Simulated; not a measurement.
# The valence band of EuO as photoemission sees it

What would valence photoemission of EuO look like, and what sets its shape?

Main program and level: unnamed code; DFT, PBE, plane-wave PAW, default files, scalar-relativistic, in the first sound run; inputs show where later runs differ.

## 1. Starting point

The structure is cubic, space group Fm-3m (No. 225). Conventional cell: a = 5.144 Å, b = 5.144 Å, c = 5.144 Å, α = 90.00°, β = 90.00°, γ = 90.00°. Nearest to Eu lie 6 O at 2.57 Å. Nearest to O lie 6 Eu at 2.57 Å. Farther neighbours and most contacts between anions are not listed.

## 2. Self-consistent run, DOS and bands

The base run gives the projected DOS, from which the spectra are built. The DOS is taken on a denser mesh than the density.

The input, input.yaml:

```yaml
crystal:
  lattice:
    - [0.0, 2.57195, 2.57195]
    - [2.57195, 0.0, 2.57195]
    - [2.57195, 2.57195, 0.0]
  atoms:
    - { symbol: Eu, position: [0.0, 0.0, 0.0], spin: 7.0 }
    - { symbol: O, position: [0.5, 0.5, 0.5] }
magnetization:
  spin_polarized: true
kpoints:
  mp_grid: { grid: [10, 10, 10] }
  band_path:
    path:
      - [[0.0, 0.0, 0.0], [0.5, 0.0, 0.5], [0.625, 0.25, 0.625]]
      - [[0.375, 0.375, 0.75], [0.0, 0.0, 0.0], [0.5, 0.5, 0.5], [0.5, 0.25, 0.75], [0.5, 0.0, 0.5]]
    npoints: 15
scf:
  occupations: { method: fermi_dirac, width: 0.02 }
  n_extra_bands: 8
hamiltonian:
  xc: pbe
  pseudopotentials: { kind: paw }
output:
  forces: true
  stress: true
  dos:
    projected: true
    de: 0.05
    e_range: [-36, 12]
    nscf_kmesh: { grid: [16, 16, 16] }
  fatbands: true
```

Launch:

```
> dft run input.yaml --threads 2 --pin off --max-ram 4096MiB --backend cpu --events-out ev --progress --plain --runs-dir out
```

Numbers of over 12 decimals in the logs are rounded to 6 here.

The program printed:

```text
Eu: projections on atomic orbitals take those of the free atom [Kr 4d10] 4f7 5s2 5p6 5d0 6s2, of charge +0.00 (hamiltonian.pseudopotentials.projection_atoms); the dataset's partial waves leave at most 1.0e-3 of an orbital's norm unspanned inside its sphere
scf.n_extra_bands = 8 over 12 filled bands (N_el = 23.0): the run solves 20 bands
Engine: dft, aarch64-unknown-linux-gnu
Pseudopotentials: kind: paw
Pseudopotential: Eu, paw, valence charge 17, recommended cutoff 420 eV (normal), Eu.paw
Pseudopotential: O, paw, valence charge 6, recommended cutoff 420 eV (normal), O.paw
Functional definition: PBE
  parameter kappa = 0.804
  parameter beta = 0.066725
  exchange = pbe_x(kappa = kappa, mu = beta*pi^2/3)
  correlation = pbe_c(beta = beta)
Crystal: 2 atoms, lattice volume = 34.027 Å³
Basis set: ecut = 420 eV, 645 PW (Γ), exchange–correlation on 50×50×50 points (8 copies of the dense FFT grid, shifted against one another)
Bands: 20, of which v1, the nominal top of the filled ones, is band 12 counted from 1 (11 counted from 0)
Symmetry: 48 space group operations
Space group: Fm-3m (ITA 225), of the structure as read, at distance tolerance 3.2e-5 Å
Magnetic group: BNS 225.116 (UNI 1618), of the structure as read, at distance tolerance 3.2e-5 Å
k-points: 47 of 1000
Non-local potential: Eu, projectors of the file, l = 0: 3, l = 1: 2, l = 2: 2, l = 3: 3
Non-local potential: O, projectors of the file, l = 0: 2, l = 1: 2, l = 2: 1
PAW form: soft (Blöchl's): semilocal exchange-correlation on the pseudo side does not see the compensation charge
PAW one-centre angular grid: Eu, 590 points (default); XC on 64 Gauss nodes
PAW one-centre angular grid: O, 110 points (default); XC on 64 Gauss nodes
Initial density: superposition of atomic densities (chi_scale 0.1, normalization cell)
Starting moments: Σ|m| = 7 μB on 1 of 2 sites
Initial wavefunctions: pseudopotential atomic-orbital guess
Functional: x = pbe(κ = 0.804, μ = 0.219515), c = pbe(β = 0.066725)
SCF iter   1: F=—  HF=-9337.661659 eV  |F-HF|=—  |Δ(HF+E_count)|=         —  Δρ=6.64e-2 (↑6.44e-2 ↓6.64e-2)  dr2=5.88e0  dr2_m=2.41e-1  M=6.810 μB ∫|m|=6.878 μB  β_m=0.30  ethr=3.10e-3  ⟨swp⟩=5.9  Hψ=7810  notcnv=0
Mixer restart at iter 1: flushing history
preconditioner: auto → Kerker (q_TF=auto, 2.556 Å⁻¹)  [metal: Δε(μ)=0.002 eV  Ē_g=13.799 eV  σ=0.020 eV  W_gap=0.03  n_scr=14 (ndim 8)  ℏωp=29.2 eV  f_vac=0.000  D(μ)=5.74/eV (n_scr^D=112)]
spin=Collinear: Kerker preconditioning applied to the charge; magnetization (m = ρ↑ − ρ↓) channel mixes plain (no charge-response kernel on spin).
SCF iter   2: F=—  HF=-9336.724341 eV  |F-HF|=—  |Δ(HF+E_count)|=   9.37e-1  Δρ=3.32e-2 (↑3.32e-2 ↓3.30e-2)  dr2=1.43e0  dr2_m=1.32e-1  M=6.800 μB ∫|m|=6.907 μB  β_m=0.43  ethr=3.10e-3  ⟨swp⟩=2.1  Hψ=4069  notcnv=0  defer=103
SCF iter   3: F=—  HF=-9336.708377 eV  |F-HF|=—  |Δ(HF+E_count)|=   1.60e-2  Δρ=2.00e-2 (↑2.00e-2 ↓1.42e-2)  dr2=1.80e-1  dr2_m=3.40e-2  M=6.813 μB ∫|m|=6.962 μB  β_m=0.71  ethr=3.10e-3  ⟨swp⟩=2.8  Hψ=3714  notcnv=0  defer=110
SCF iter   4: F=—  HF=-9336.946307 eV  |F-HF|=—  |Δ(HF+E_count)|=         —  Δρ=1.07e-2 (↑1.07e-2 ↓4.34e-3)  dr2=6.19e-2  dr2_m=6.43e-3  M=6.930 μB ∫|m|=7.100 μB  β_m=0.71  ethr=7.81e-4  ⟨swp⟩=3.2  Hψ=3987  notcnv=0  defer=111
Mixer restart at iter 4: flushing history
SCF iter   5: F=—  HF=-9336.986810 eV  |F-HF|=—  |Δ(HF+E_count)|=   4.05e-2  Δρ=4.31e-3 (↑4.31e-3 ↓2.45e-3)  dr2=1.60e-2  dr2_m=6.18e-4  M=6.936 μB ∫|m|=7.115 μB  β_m=0.86  ethr=2.69e-4  ⟨swp⟩=2.6  Hψ=3968  notcnv=0  defer=115
SCF iter   6: F=—  HF=-9337.004864 eV  |F-HF|=—  |Δ(HF+E_count)|=   1.81e-2  Δρ=5.95e-3 (↑5.95e-3 ↓1.50e-3)  dr2=1.65e-2  dr2_m=2.29e-3  M=6.972 μB ∫|m|=7.159 μB  β_m=0.76  ethr=6.98e-5  ⟨swp⟩=3.0  Hψ=3596  notcnv=0  defer=115
SCF iter   7: F=—  HF=-9337.009899 eV  |F-HF|=—  |Δ(HF+E_count)|=   5.04e-3  Δρ=1.40e-3 (↑1.40e-3 ↓9.26e-4)  dr2=8.81e-4  dr2_m=9.74e-5  M=6.983 μB ∫|m|=7.173 μB  β_m=0.72  ethr=6.98e-5  ⟨swp⟩=3.0  Hψ=4250  notcnv=0  defer=115
SCF iter   8: F=—  HF=-9337.010083 eV  |F-HF|=—  |Δ(HF+E_count)|=   1.84e-4  Δρ=4.61e-4 (↑4.61e-4 ↓4.41e-4)  dr2=2.09e-4  dr2_m=6.22e-6  M=6.984 μB ∫|m|=7.176 μB  β_m=0.86  ethr=3.83e-6  ⟨swp⟩=2.0  Hψ=3299  notcnv=0  defer=115
SCF iter   9: F=—  HF=-9337.010278 eV  |F-HF|=—  |Δ(HF+E_count)|=   1.95e-4  Δρ=1.45e-4 (↑1.45e-4 ↓1.02e-4)  dr2=1.59e-5  dr2_m=1.08e-6  M=6.984 μB ∫|m|=7.177 μB  β_m=0.93  ethr=9.10e-7  ⟨swp⟩=2.1  Hψ=3337  notcnv=0  defer=116
SCF iter  10: F=—  HF=-9337.008417 eV  |F-HF|=—  |Δ(HF+E_count)|=   1.86e-3  Δρ=5.47e-5 (↑5.47e-5 ↓1.79e-5)  dr2=7.38e-7  dr2_m=2.38e-7  M=6.985 μB ∫|m|=7.178 μB  β_m=0.96  ethr=6.90e-8  ⟨swp⟩=2.0  Hψ=2709  notcnv=0  defer=117
SCF iter  11: F=—  HF=-9337.008418 eV  |F-HF|=—  |Δ(HF+E_count)|=   6.81e-7  Δρ=9.35e-6 (↑9.35e-6 ↓3.16e-6)  dr2=3.29e-8  dr2_m=5.94e-9  M=6.985 μB ∫|m|=7.178 μB  β_m=0.98  ethr=3.21e-9  ⟨swp⟩=2.0  Hψ=2960  notcnv=0  defer=117
SCF iter  12: F=-9337.008418 eV  HF=-9337.008418 eV  |F-HF|=4.25e-8  |Δ(HF+E_count)|=   2.82e-8  Δρ=1.17e-5 (↑1.17e-5 ↓1.69e-6)  dr2=4.50e-8  dr2_m=1.02e-8  M=6.985 μB ∫|m|=7.178 μB  ethr=1.43e-10  ⟨swp⟩=7.9  Hψ=8422  notcnv=0
SCF 1 converged in 12 iterations: F = -9337.008418 eV  dr2 = 4.50e-8
  greatest PAW one-centre occupation: 1.000 electrons in one spin orbital (limit 2), on the Eu atom at site 0 (counted from 0), in its partial waves of l = 0
NSCF: frozen V_eff on 92 k-points
NSCF: frozen V_eff on 145 k-points
SCF converged after 12 iterations
Magnetization: 6.9846 μB (14.9923 up, 8.0077 down)
Absolute magnetization: 7.1778 μB (∫|ρ↑−ρ↓|, with the PAW one-centre terms)
Spin contamination: 0.0147 ħ² per cell (⟨S²⟩ above its minimum at these occupations)
Per-site moments (μB) at R_I (Å): [(6.622959, 1.060929), (-0.079969, 1.060929)]
Free energy (F): -9337.008418 eV
Harris-Foulkes:  -9337.008418 eV  (|F-HF|=4.25e-8)
Internal energy: -9337.006985 eV  (E = F + TS)
E sigma→0 (E₀):  -9337.007701 eV
Entropy (-TS):   -0.001433 eV (-0.717 meV/atom)
Fermi energy:    14.064455 eV
--- Per-component energies (eV) ---
  E_band       = 62.465599
  E_kinetic    = 530.785344
  E_local      = -1948.959672  (includes V_loc(G=0)·N_el)
  E_nonlocal   = 514.516192
  E_hartree    = 759.883906
  E_xc         = -254.427259
  E_vxc        = -301.465971  (∫ρ·V_xc dr)
  E_paw        = -6542.012978  (= ΣΔE_a)
  E_vpaw       = -252.190299  (= ΣTr[D̂ρ^β])
  E_aug_tail   = 0.002401  (compensation charges beyond the density's cutoff)
  E_ewald      = -2396.794917
  E_smearing   = -0.001433  (= −TS)
  E_closure    = -0.000000  (closes the sum)
  Σ components = -9337.008418   (vs F -9337.008418, Δ=0.00e0)
--- Forces (eV/Å), atoms counted from 1 ---
  atom   1  Eu    -0.00000000     0.00000000     0.00000000
  atom   2  O      0.00000000    -0.00000000     0.00000000
  max |Σ_I F_I| component: 4.02e-29 eV/Å
--- Stress (GPa, compression-positive) ---
       -4.100613      -0.000000       0.000000
       -0.000000      -4.100613       0.000000
       -0.000000      -0.000000      -4.100613
  P = ⅓ Tr σ = -4.1006 GPa (-41.006 kbar)
--- Band table (eV; the first three rows and the last of 94) ---
  k-point 0 ↑: bands = [... 8 lower, 13.4108, 13.6837, 13.8187, 13.8187, 13.8187, 14.1205, 14.1205, 14.1205, ... 4 higher]
  k-point 1 ↑: bands = [... 8 lower, 13.3992, 13.7794, 13.7794, 13.8195, 13.9465, 14.0563, 14.0563, 14.2933, ... 4 higher]
  k-point 2 ↑: bands = [... 8 lower, 13.3892, 13.7008, 13.7008, 13.8216, 13.8816, 13.9392, 13.9392, 15.4140, ... 4 higher]
  k-point 46 ↓: bands = [... 8 lower, 15.6310, 17.1464, 18.2575, 18.3009, 18.3785, 18.4611, 18.5010, 18.7763, ... 4 higher]
```

Elapsed: 15 s, on 2 threads of Arm Neoverse N1, shared host; peak memory 0.37 GiB.

Numbers from this step:

* free energy: -9337.0084 eV
* energy at zero smearing: -9337.0077 eV
* smearing term TS: 0.001433 eV
* Fermi energy: 14.06 eV
* magnetization: 6.985 μB
* absolute magnetization: 7.178 μB
* site moments: 6.623, -0.07997 μB
* symmetry operations: 48
* pressure: -4.101 GPa
* zero of energy: Fermi level
* share of occupied states in no projected shell: 0.0014 of the occupied states in the window
* DOS at the Fermi level: 1.061 states/eV/cell

Electronic bands along the path, in eV, zero at the Fermi level; # counts the bands kept:

| point | up #8 | up #9 | up #10 | up #11 | down #4 | down #5 | down #6 | down #7 |
| --- | --- | --- | --- | --- | --- | --- | --- | --- |
| Γ | -0.24 | 0.06 | 0.06 | 0.06 | 0.69 | 2.77 | 2.77 | 2.77 |
| 0.53 of the way | -0.31 | -0.04 | -0.04 | 0.16 | 0.72 | 2.82 | 4.09 | 4.09 |
| X | -0.36 | -0.29 | -0.04 | -0.04 | -0.19 | 4.08 | 4.17 | 4.29 |
| 0.47 of the way | -0.36 | -0.29 | -0.08 | 0.06 | 0.15 | 4.02 | 4.15 | 4.26 |
| U | -0.34 | -0.28 | -0.18 | 0.74 | 1.24 | 3.67 | 4.09 | 4.22 |
| jump to K | -0.34 | -0.28 | -0.18 | 0.74 | 1.24 | 3.67 | 4.09 | 4.22 |
| 0.47 of the way | -0.25 | -0.23 | -0.20 | 1.76 | 2.13 | 3.33 | 3.56 | 4.08 |
| Γ | -0.24 | 0.06 | 0.06 | 0.06 | 0.69 | 2.77 | 2.77 | 2.77 |
| 0.47 of the way | -0.20 | -0.15 | -0.15 | 1.76 | 2.25 | 2.78 | 3.49 | 3.49 |
| L | -0.28 | -0.27 | -0.23 | 2.25 | 3.08 | 3.63 | 4.06 | 4.06 |
| 0.53 of the way | -0.27 | -0.27 | -0.26 | 2.13 | 2.69 | 2.89 | 4.12 | 4.12 |
| W | -0.29 | -0.28 | -0.27 | 1.89 | 2.34 | 2.34 | 4.22 | 4.22 |
| 0.53 of the way | -0.35 | -0.29 | -0.14 | 0.25 | 0.48 | 3.87 | 4.17 | 4.27 |
| X | -0.36 | -0.29 | -0.04 | -0.04 | -0.19 | 4.08 | 4.17 | 4.29 |

Of the projections kept (Eu s, Eu d, Eu f, O s, O p, not projected), the largest for each band there; the rest of the weight can lie on other orbitals:

| point | up #8 | up #9 | up #10 | up #11 | down #4 | down #5 | down #6 | down #7 |
| --- | --- | --- | --- | --- | --- | --- | --- | --- |
| Γ | Eu f 1.00 | Eu f 0.87 | Eu f 0.87 | Eu f 0.87 | Eu s 0.74 | Eu d 1.00 | Eu d 1.00 | Eu d 1.00 |
| X | Eu f 1.00 | Eu f 1.00 | Eu f 0.91 | Eu f 0.91 | Eu d 1.00 | Eu f 0.95 | Eu f 1.00 | Eu f 0.99 |
| U | Eu f 1.00 | Eu f 1.00 | Eu f 0.96 | Eu d 0.58 | Eu d 0.83 | Eu f 0.65 | Eu f 0.96 | Eu f 0.98 |
| K | Eu f 1.00 | Eu f 1.00 | Eu f 0.96 | Eu d 0.58 | Eu d 0.83 | Eu f 0.65 | Eu f 0.96 | Eu f 0.98 |
| Γ | Eu f 1.00 | Eu f 0.87 | Eu f 0.87 | Eu f 0.87 | Eu s 0.74 | Eu d 1.00 | Eu d 1.00 | Eu d 1.00 |
| L | Eu f 1.00 | Eu f 0.99 | Eu f 1.00 | Eu d 0.56 | Eu d 0.61 | Eu f 0.84 | Eu f 0.99 | Eu f 0.99 |

The DOS has structure finer than the step of the table below, so its rows give means over 1 eV, whole bins alone (the curve runs from -23.0 to 3.48 eV). Peaks (eV: height): total -20.0: 6.10, -17.6: 5.64, -4.1: 5.49, -0.3: 17.6; Eu 4f -0.3: 17.4; O 2p -4.1: 4.55; Eu 5d -17.9: 0.174, -4.7: 0.818, -0.7: 0.423, 2.2: 1.05; Eu 6s -20.9: 0.0542, -19.7: 0.0724, -17.9: 0.0353, -5.1: 0.203.

* holds the states left over by the projection beside any projected weight of its own. Table of DOS by E, zero at the Fermi level; means over each step; 7 of 8 lines; values in states/eV/cell:

| E (eV) | total | Eu 4f | O 2p | Eu 5d | Eu 6s | Eu 6p* | O 2s |
| --- | --- | --- | --- | --- | --- | --- | --- |
| -22 | 0.0202 | 5.5e-5 | 4.6e-5 | 6.0e-4 | 2.3e-4 | 0 | 0.00440 |
| -21 | 1.02 | 0.00117 | 0.00931 | 0.0579 | 0.0312 | 0 | 0.142 |
| -20 | 2.79 | 0.00345 | 0.0222 | 0.112 | 0.0434 | 0 | 0.401 |
| -19 | 0.199 | 2.8e-4 | 0.00173 | 0.0231 | 0.0136 | 0 | 0.0995 |
| -18 | 2.84 | 0.00498 | 0.0340 | 0.106 | 0.0217 | 0 | 0.601 |
| -17 | 1.08 | 0.00322 | 0.00510 | 0.0238 | 0.00335 | 0 | 0.386 |
| -16 | 0.0588 | 3.0e-4 | 9.2e-5 | 5.1e-4 | 5.9e-5 | 0 | 0.0256 |
| -15 | 0 | 0 | 0 | 0 | 0 | 0 | 0 |
| -14 | 0 | 0 | 0 | 0 | 0 | 0 | 0 |
| -13 | 0 | 0 | 0 | 0 | 0 | 0 | 0 |
| -12 | 0 | 0 | 0 | 0 | 0 | 0 | 0 |
| -11 | 0 | 0 | 0 | 0 | 0 | 0 | 0 |
| -10 | 0 | 0 | 0 | 0 | 0 | 0 | 0 |
| -9 | 0 | 0 | 0 | 0 | 0 | 0 | 0 |
| -8 | 0 | 0 | 0 | 0 | 0 | 0 | 0 |
| -7 | 0 | 0 | 0 | 0 | 0 | 0 | 0 |
| -6 | 0.228 | 0.00190 | 0.140 | 0.0601 | 0.0241 | 0.00197 | 6.8e-4 |
| -5 | 2.61 | 0.0375 | 1.95 | 0.449 | 0.133 | 0.0335 | 0.00746 |
| -4 | 3.16 | 0.0878 | 2.62 | 0.325 | 0.0140 | 0.100 | 0.00557 |
| -3 | 0 | 0 | 0 | 0 | 0 | 0 | 0 |
| -2 | 0 | 0 | 0 | 0 | 0 | 0 | 0 |
| -1 | 1.30 | 1.11 | 0.00232 | 0.185 | 0.00125 | 0.00267 | 3.7e-4 |
| 0 | 5.93 | 5.67 | 0.0715 | 0.163 | 0.0107 | 0.00920 | 0.00655 |
| 1 | 0.705 | 0.0887 | 0.0663 | 0.482 | 0.0430 | 0.0112 | 0.0136 |
| 2 | 1.28 | 0.110 | 0.169 | 0.845 | 0.0985 | 0.0275 | 0.0295 |

Simulated valence spectra by photon energy, shown to 13 eV, since a deeper line would dwarf them at some energies; the 100 % can be that line's tail at the edge; this run's widths, added to any smearing of the DOS itself: Gaussian 0.15 eV, Lorentzian 0.1 eV plus 0.03 an eV of depth. Intensity against binding energy, zero at the Fermi level; values in % of the maximum within 13 eV:

| binding energy (eV) | 21.2 eV | 60 eV | 400 eV | 1486.7 eV | 8047.8 eV |
| --- | --- | --- | --- | --- | --- |
| -1 | 0.412 | 0.591 | 0.500 | 0.514 | 0.920 |
| 0 | 9.54 | 18.2 | 17.3 | 17.4 | 18.5 |
| 1 | 5.58 | 3.95 | 3.45 | 3.77 | 6.56 |
| 2 | 1.10 | 0.790 | 0.362 | 0.385 | 1.03 |
| 3 | 2.97 | 1.57 | 0.197 | 0.222 | 1.09 |
| 4 | 87.5 | 44.0 | 2.21 | 2.20 | 9.20 |
| 5 | 49.9 | 23.4 | 1.05 | 1.44 | 11.7 |
| 6 | 5.73 | 2.56 | 0.141 | 0.246 | 2.58 |
| 7 | 1.03 | 0.523 | 0.0477 | 0.0888 | 1.31 |
| 8 | 0.482 | 0.269 | 0.0331 | 0.0761 | 1.40 |
| 9 | 0.283 | 0.181 | 0.0277 | 0.0780 | 1.64 |
| 10 | 0.187 | 0.144 | 0.0260 | 0.0879 | 2.02 |
| 11 | 0.133 | 0.131 | 0.0270 | 0.106 | 2.58 |
| 12 | - | 0.137 | 0.0309 | 0.137 | 3.45 |

Maxima picked by a test of local sharpness, so broad peaks and shoulders can be missing; peaks within 0.45 eV of a curve's cut are left out. Valence peaks, by row:

| photon energy (eV) | binding energy (eV) | height (% of the maximum within 13 eV) | main shell | its share (%) |
| --- | --- | --- | --- | --- |
| 21.2 | 4.15 | 100 | O 2p | 89.05 |
| 21.2 | 0.3 | 41.25 | Eu 4f | 87.21 |
| 60 | 20.05 | 8.745 | Eu 5p | 68.4 |
| 60 | 17.75 | 10.5 | Eu 5p | 55.5 |
| 60 | 4.15 | 49.46 | O 2p | 96.1 |
| 60 | 0.3 | 100 | Eu 4f | 98.35 |
| 400 | 0.3 | 100 | Eu 4f | 99.91 |
| 1487 | 20.1 | 15.38 | Eu 5p | 90.21 |
| 1487 | 17.75 | 16.08 | Eu 5p | 83.48 |
| 1487 | 0.3 | 100 | Eu 4f | 99.66 |
| 8048 | 20.1 | 439 | Eu 5p | 97.03 |
| 8048 | 17.75 | 434.2 | Eu 5p | 94.91 |
| 8048 | 4.65 | 13.71 | Eu 5d | 66.22 |
| 8048 | 0.3 | 100 | Eu 4f | 96.86 |

Shapes are the site's partial DOS without matrix elements, which overweights lines from ligand s bands. Table of intensity, O K by emission energy less the core level's binding energy, zero at the Fermi level; read off at these points:

| emission energy less the core level's binding energy (eV) | intensity, O K (% of the unpolarised maximum) |
| --- | --- |
| -23.0 | 0.0533 |
| -22.0 | 0.113 |
| -21.0 | 0.387 |
| -20.0 | 0.572 |
| -19.0 | 0.362 |
| -18.0 | 0.798 |
| -17.0 | 0.374 |
| -16.0 | 0.137 |
| -15.0 | 0.101 |
| -14.0 | 0.105 |
| -13.0 | 0.123 |
| -12.0 | 0.153 |
| -11.0 | 0.201 |
| -10.0 | 0.280 |
| -9.0 | 0.425 |
| -8.0 | 0.731 |
| -7.0 | 1.66 |
| -6.0 | 10.7 |
| -5.0 | 64.2 |
| -4.3 | 99.4 |
| -4.0 | 83.6 |
| -3.0 | 7.00 |
| -2.0 | 1.51 |
| -1.0 | 1.01 |
| 0.0 | 2.07 |
| 1.0 | 0.334 |

The broadened DOS, unweighted empty DOS by E, zero at the Fermi level; read off at these points:

E (eV), broadened DOS, unweighted empty DOS (states/eV/cell) and a bar:
```
    -0.93       0.00 
    -0.82       0.00 
    -0.62       0.00 
    -0.53       0.01 
    -0.42       0.02 
    -0.23       0.09 ##
    -0.12       0.16 ###
    -0.03       0.23 #####
     0.07       0.31 ######
     0.28       0.42 ########
     0.38       0.45 #########
     0.47       0.49 ##########
     0.68       0.55 ###########
     0.78       0.59 ############
     0.88       0.63 #############
     1.07       0.73 ###############
     1.18       0.79 ################
     1.27       0.86 #################
     1.48       1.02 ####################
     1.57       1.10 ######################
     1.68       1.17 #######################
     1.88       1.30 ##########################
     1.98       1.35 ###########################
     2.08       1.37 ###########################
     2.17       1.36 ###########################
     2.38       1.29 ##########################
     2.48       1.28 ##########################
     2.58       1.31 ##########################
     2.77       1.43 #############################
     2.88       1.50 ##############################
```

Recipe: projected DOS times atomic cross section and asymmetry factor (linear light, 10° from the polarisation), occupied states only, Fermi edge at 300 K, a Lorentzian width of 0.1 eV growing by 0.03 eV per eV of binding energy, and a resolution of 0.15 eV. Curves are cut 10 eV under the photon energy, above any shell that the free atom's threshold puts out of reach, or at the lower edge of the window: 11.2 eV at 21.2 eV, 23.1 eV at 60 eV, 23.1 eV at 400 eV, 23.1 eV at 1486.7 eV and 23.1 eV at 8047.8 eV. A star in tables and legends marks shells that hold the states left over by the projection (0.1 % of the filled ones), a stand-in for orbitals that the files don't project on. Matrix elements of the solid and inelastic losses aren't modelled, nor non-dipole terms, which matter above 3 keV.

Share of each shell in the spectrum's area (%), by photon energy:

| shell | 21.2 eV | 60 eV | 400 eV | 1486.7 eV | 8047.8 eV |
| --- | --- | --- | --- | --- | --- |
| Eu 5p | 0.0 | 12.6 | 7.8 | 41.3 | 90.2 |
| Eu 5d | 14.9 | 1.9 | 0.6 | 2.8 | 1.5 |
| Eu 4f | 11.0 | 33.1 | 82.4 | 47.9 | 3.3 |
| O 2s | 0.0 | 8.4 | 6.2 | 7.1 | 4.2 |
| O 2p | 74.0 | 43.9 | 3.0 | 0.7 | 0.1 |

At this lattice the functional leaves a pressure of -4.1 GPa, which narrows the bands against the functional's own equilibrium. At the Fermi level the DOS is 1.06 states/eV a cell, and on the broadened curves Eu 4f holds 83 % of the total there.

(Part 1 of 3 ends here.)

[Logs are printed without paths, hosts, clocks, repeated set-up lines and the standing remarks that a program may print on its own settings, such as how far it seeks lower states.]

[Hosts, paths, dates, database ids (printed as entryN), source tags and the programs' standing remarks are cut or masked in the printed files.]

[Maps of the electrostatic potential energy from the program leave out the sawtooth potential of an applied field or a dipole correction, so their vacuum need not be flat; work functions include it.]

[Peak lists hold at most the 14 tallest peaks of each spectrum; further lines can be left out.]
